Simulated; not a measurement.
# Bands by layer and vacuum level of bilayer T-TaS2, part 3 of 3

Wanted: the bands by layer, the work function or ionisation potential, and valence spectra of bilayer T-TaS2. The plain 1×1 cell leaves out the charge-density wave that the real sheet forms.

DFT, PBEsol, plane-wave PAW, default files, scalar-relativistic (the session's first sound run).

So far, work function, upper face (eV): step 2 (relaxation) 5.12; step 3 (layer-resolved bands, DOS and potential) 5.17.

## (4) With spin–orbit coupling

This step: DFT, PBEsol, plane-wave PAW, default files, with spin-orbit coupling.

Spin–orbit coupling splits and shifts levels of heavy atoms, so the bands are solved again with spinors.

File input.yaml:

```yaml
crystal:
  lattice:
    - [3.3500000002, 0.0, 0.0]
    - [-1.6750000001, 2.9011851028, 0.0]
    - [0.0, 0.0, 23.79]
  atoms:
    - { symbol: S, position: [0.3333333333, 0.6666666667, 0.6795338687] }
    - { symbol: Ta, position: [0.0, 0.0, 0.6157588361] }
    - { symbol: S, position: [0.6666666667, 0.3333333333, 0.5520556623] }
    - { symbol: S, position: [0.3333333333, 0.6666666667, 0.4479443377] }
    - { symbol: Ta, position: [0.0, 0.0, 0.3842411639] }
    - { symbol: S, position: [0.6666666667, 0.3333333333, 0.3204661313] }
kpoints:
  mp_grid: { grid: [12, 12, 1] }
  band_path:
    path:
      - [0.3333333333333, 0.3333333333333, 0.0]
      - [0.0, 0.0, 0.0]
      - [0.5, 0.0, 0.0]
      - [0.3333333333333, 0.3333333333333, 0.0]
    npoints: 20
scf:
  occupations: { method: fermi_dirac, width: 0.02 }
  n_extra_bands: 16
hamiltonian:
  xc: pbesol
  pseudopotentials: { kind: paw_fr }
output:
  forces: true
  write_potential: true
  volumetric_format: []
  fatbands: true
magnetization:
  noncollinear: true
  spin_orbit: true
```

Command:

```sh
$ dft run input.yaml --threads 4 --pin off --max-ram 10240MiB --backend cpu --events-out ev --progress --plain --runs-dir out
```

Numbers of over 12 decimals in the logs are rounded to 6 here.

Log:

```text
[...]
non-collinear run that drives no moment, with spin-orbit: no starting moment large enough to seed its density (crystal.atoms[].spin), no starting occupations that ask for one, no magnetisation constraint and no magnetic field, so the semilocal B_xc is pinned to zero
Crystal: 6 atoms, lattice volume = 231.214 Å³
Basis set: ecut = 420 eV, 4567 PW (Γ), exchange–correlation on 48×48×320 points (8 copies of the dense FFT grid, shifted against one another)
Bands: 66, of which v1, the nominal top of the filled ones, is band 50 counted from 1 (49 counted from 0)
Symmetry: 12 space group operations + 12 with time reversal
[...]
k-points: 19 of 144
Projection manifold: j_resolved (fully-relativistic pseudo-atomic orbitals)
[...]
SCF iter   1: F=—  HF=-23204.242899 eV  |F-HF|=—  |Δ(HF+E_count)|=         —  Δρ=3.31e-2  dr2=3.12e0  dr2_m=0.00e0 (ungated)  ethr=3.10e-3  |M|=0.00e0 ∫|m|=0.00e0 μB  |m|>n=0.0e0 m-floor=0.0e0 τ_xc=0.0e0  β_m=1.00  ⟨swp⟩=8.6  Hψ=3582  notcnv=0  defer=20
[...]
spin=Noncollinear: LDOS preconditioning applied to the charge; magnetization (m_x, m_y, m_z) channels mix plain (no charge-response kernel on spin).
SCF iter   2: F=—  HF=-23203.632336 eV  |F-HF|=—  |Δ(HF+E_count)|=   6.11e-1  Δρ=1.98e-2  dr2=1.28e0  dr2_m=0.00e0 (ungated)  ethr=3.10e-3  |M|=0.00e0 ∫|m|=0.00e0 μB  |m|>n=0.0e0 m-floor=0.0e0 τ_xc=0.0e0  β_m=0.84  ⟨swp⟩=3.9  Hψ=1747  notcnv=0  defer=136
[...]
SCF iter   8: F=-23203.258137 eV  HF=-23203.258137 eV  |F-HF|=1.04e-8  |Δ(HF+E_count)|=   1.21e-8  Δρ=3.03e-6  dr2=2.79e-8  dr2_m=0.00e0 (ungated)  ethr=2.00e-10  |M|=0.00e0 ∫|m|=0.00e0 μB  |m|>n=0.0e0 m-floor=0.0e0 τ_xc=0.0e0  ⟨swp⟩=22.5  Hψ=5921  notcnv=0
SCF 1 converged in 8 iterations: F = -23203.258137 eV  dr2 = 2.79e-8
[...]
SCF converged after 8 iterations
Magnetization: |M| = 0.0000 μB,  M = (+0.0000, +0.0000, +0.0000) μB
Absolute magnetization: 0.0000 μB (∫|m|)
  site 0: m = (+0.0000, +0.0000, +0.0000) μB, |m| = 0.0000 μB  (R = 1.01 Å)
  site 1: m = (+0.0000, +0.0000, +0.0000) μB, |m| = 0.0000 μB  (R = 1.01 Å)
  site 2: m = (+0.0000, +0.0000, +0.0000) μB, |m| = 0.0000 μB  (R = 1.01 Å)
  site 3: m = (+0.0000, +0.0000, +0.0000) μB, |m| = 0.0000 μB  (R = 1.01 Å)
  site 4: m = (+0.0000, +0.0000, +0.0000) μB, |m| = 0.0000 μB  (R = 1.01 Å)
  site 5: m = (+0.0000, +0.0000, +0.0000) μB, |m| = 0.0000 μB  (R = 1.01 Å)
Free energy (F): -23203.258137 eV
[...]
Internal energy: -23203.253089 eV  (E = F + TS)
E sigma→0 (E₀):  -23203.255613 eV
Entropy (-TS):   -0.005048 eV (-0.841 meV/atom)
Fermi energy:    2.589645 eV
[...]
--- Forces (eV/Å), atoms counted from 1 ---
  atom   1  S      0.00000000     0.00000000     0.15527633
  atom   2  Ta     0.00000000     0.00000000     0.01767848
  atom   3  S      0.00000000    -0.00000000     0.08653732
  atom   4  S     -0.00000000     0.00000000    -0.08653732
  atom   5  Ta    -0.00000000    -0.00000000    -0.01767848
  atom   6  S     -0.00000000    -0.00000000    -0.15527633
  max |Σ_I F_I| component: 5.55e-17 eV/Å
--- Band table (eV; the first three rows and the last of 19) ---
  k-point 0: bands = [... 46 lower, 2.0107, 2.0107, 2.6056, 2.6056, 2.6676, 2.6676, 2.6941, 2.6941, ... 12 higher]
  k-point 1: bands = [... 46 lower, 1.5353, 1.5353, 2.7065, 2.7065, 2.7918, 2.7918, 3.1251, 3.1251, ... 12 higher]
  k-point 2: bands = [... 46 lower, 1.1250, 1.1250, 2.4473, 2.4473, 2.5825, 2.5825, 3.6287, 3.6287, ... 12 higher]
  k-point 18: bands = [... 46 lower, -0.5429, -0.5429, 3.9172, 3.9172, 3.9229, 3.9229, 3.9323, 3.9323, ... 12 higher]
```

Wall time 1.8 min (4 threads of Arm Neoverse V2, shared host); peak memory 1.6 GiB.

Numbers from this step:

```
free energy               : -23203.2581 eV
energy at zero smearing   : -23203.2556 eV
smearing term TS          : 0.005048 eV
Fermi energy              : 2.590 eV
work function, upper face : 5.168 eV
work function, lower face : 5.168 eV
```

The electronic bands at the labelled points (eV, zero at the Fermi level; # counts the bands kept):

| point | #21 | #22 | #23 | #24 | #25 | #26 | #27 | #28 |
| --- | --- | --- | --- | --- | --- | --- | --- | --- |
| K | 1.33 | 1.33 | 1.33 | 1.33 | 1.34 | 1.34 | 1.66 | 1.66 |
| halfway | 0.20 | 0.20 | 0.40 | 0.40 | 0.80 | 0.80 | 1.09 | 1.09 |
| Γ | 0.02 | 0.02 | 0.08 | 0.08 | 0.10 | 0.10 | 0.14 | 0.14 |
| halfway | -0.56 | -0.56 | -0.38 | -0.38 | 1.45 | 1.45 | 1.66 | 1.66 |
| M | -1.19 | -1.19 | -0.91 | -0.91 | 2.49 | 2.49 | 2.50 | 2.50 |
| halfway | -0.06 | -0.06 | 0.34 | 0.34 | 2.14 | 2.14 | 2.24 | 2.24 |
| K | 1.33 | 1.33 | 1.33 | 1.33 | 1.34 | 1.34 | 1.66 | 1.66 |

Side by side:

| quantity | this run | base run | difference |
| --- | --- | --- | --- |
| work function, upper face (eV) | 5.1682 | 5.1695 | -0.00130 |
| work function, lower face (eV) | 5.1682 | 5.1695 | -0.00130 |

Of the bands kept, 4 cross the Fermi level on this path (spinor bands, one electron each).

## (5) Results

- work function: 5.17 eV

The Fermi level of bilayer T-TaS2 lies 5.17 eV below the vacuum. At 21.2 eV the valence spectrum has its highest listed peaks within 10.8 eV at 0.2 eV (Ta 5d), 2.5 eV (S 3p), 3.9 eV (Ta 5d) and 5.2 eV (Ta 5d). At 1486.7 eV the valence spectrum has its highest listed peaks within 13 eV at 0.2 eV (Ta 5d), 2.5 eV (mixed, S 3p leading), 3.9 eV (Ta 5d) and 5.3 eV (Ta 5d). The shell named is the one with most of the intensity, cross sections included, not always the one with most states there. In the main run, from 1486.7 eV towards hard X-rays the S 3s share grows by 8 points, as its cross section falls more slowly with photon energy than those of the shells it gains on. With spin-orbit coupling on, the work function stays within 0.02 eV. The run has no spin polarisation and ends without a clear gap; magnetic or distorted states weren't searched for. This material forms a charge-density wave below an ordering temperature, which the 1×1 cell can't hold. The in-plane lattice is the parent's, not this functional's own. Small or evenly spaced maxima in the DOS and spectra can be ripples of the k-mesh.

[Logs are printed without paths, hosts, clocks, repeated set-up lines and the standing remarks that a program may print on its own settings, such as how far it seeks lower states.]

[Hosts, paths, dates, database ids (printed as entryN), source tags and the programs' standing remarks are cut or masked in the printed files.]

[Maps of the electrostatic potential energy from the program leave out the sawtooth potential of an applied field or a dipole correction, so their vacuum need not be flat; work functions include it.]
